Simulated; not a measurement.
Computed results, one entry a study.

```json
{"subject": "Cs2InAgCl6: spectral function in the small cell's zone", "lattice_ang": [[0.0, 5.2345, 5.2345], [5.2345, 0.0, 5.2345], [5.2345, 5.2345, 0.0]], "atoms": [["Cs", 0.75, 0.75, 0.75], ["Cs", 0.25, 0.25, 0.25], ["In", 0.0, 0.0, 0.0], ["Ag", 0.5, 0.5, 0.5], ["Cl", 0.7602, 0.7602, 0.2398], ["Cl", 0.2398, 0.2398, 0.7602], ["Cl", 0.7602, 0.2398, 0.7602], ["Cl", 0.2398, 0.7602, 0.7602], ["Cl", 0.2398, 0.7602, 0.2398], ["Cl", 0.7602, 0.2398, 0.2398]], "method": "DFT, r2SCAN, plane-wave PAW, default files, scalar-relativistic", "program": "unnamed code", "settings": "cutoff 500 eV, 4×4×4 k-mesh, Fermi-Dirac occupations, smearing width 0.02 eV, collinear spin, photon energies (21.2, 150, 1486.7, 5414.7, 9251.7) eV, gaussian fwhm 0.6 eV, lorentzian fwhm at zero 0.05 eV, lorentzian slope 0.03 eV per eV, sample temperature 300 K, light linear, analyser angle 10 deg from the beam (unpolarised) or the polarisation (linear), emission gaussian fwhm 0.8 eV, DOS k mesh 6×6×6, DOS method tetrahedron, spectral half width 0.05 eV, supercell matrix ([0, 1, 1], [1, 0, 1], [1, 1, 0]), primitive lattice ([5.2345, 0.0, 0.0], [0.0, 5.2345, 0.0], [0.0, 0.0, 5.2345]) Å, paw, starting moments 0 0 0 -0.6 0 0 0 0 0 0 μB", "cost": "1 run, 95 s in all on 4 threads of Intel Xeon Platinum 8488C (Sapphire Rapids), shared host (the runs of this entry)", "notes": "The program’s warnings: seeded moment not kept and stability check not made. At 1486.7 eV the valence spectrum has its highest listed peaks within 13 eV at 1.4 eV (Ag 4d), 2.6 eV (Ag 4d) and 6.7 eV (Cs 5p), and the deeper In 4d line at 14.2 eV is higher still (without the spin–orbit splitting that a measurement shows). Spin–orbit coupling is left out, which matters for the heavy atoms here. Semilocal Kohn–Sham gaps are too small.", "results": {"least_gap_of_the_main_run_on_its_meshes_and_path": "1.74 eV", "valence_top_among_the_solved_points": "0.00 eV, weight 0.73 at (0.50, 0.50, 0.50) of the small cell's zone", "conduction_bottom_among_the_solved_points": "1.74 eV, weight 0.84 at (0.00, 0.00, 0.00) of the small cell's zone", "weight_of_the_stored_levels_near_the_edges_6_ev_each_way_at_most_held_by_levels_of_under_half_a_state": "4 %, in 2.8 levels a point", "strongest_listed_peak_within_13_ev_of_the_zero_at_1486p7_ev": "6.7 eV binding, mostly Cs 5p", "strongest_listed_peak_within_13_ev_of_the_zero_at_21p2_ev": "6.7 eV binding, mostly Cs 5p", "ag_4d_centre_of_the_filled_part": "-1.88 eV (9.9 states an atom)"}}
```

[Logs are printed without paths, hosts, clocks, repeated set-up lines and the standing remarks that a program may print on its own settings, such as how far it seeks lower states.]

[Hosts, paths, dates, database ids (printed as entryN), source tags and the programs' standing remarks are cut or masked in the printed files.]

[Maps of the electrostatic potential energy from the program leave out the sawtooth potential of an applied field or a dipole correction, so their vacuum need not be flat; work functions include it.]
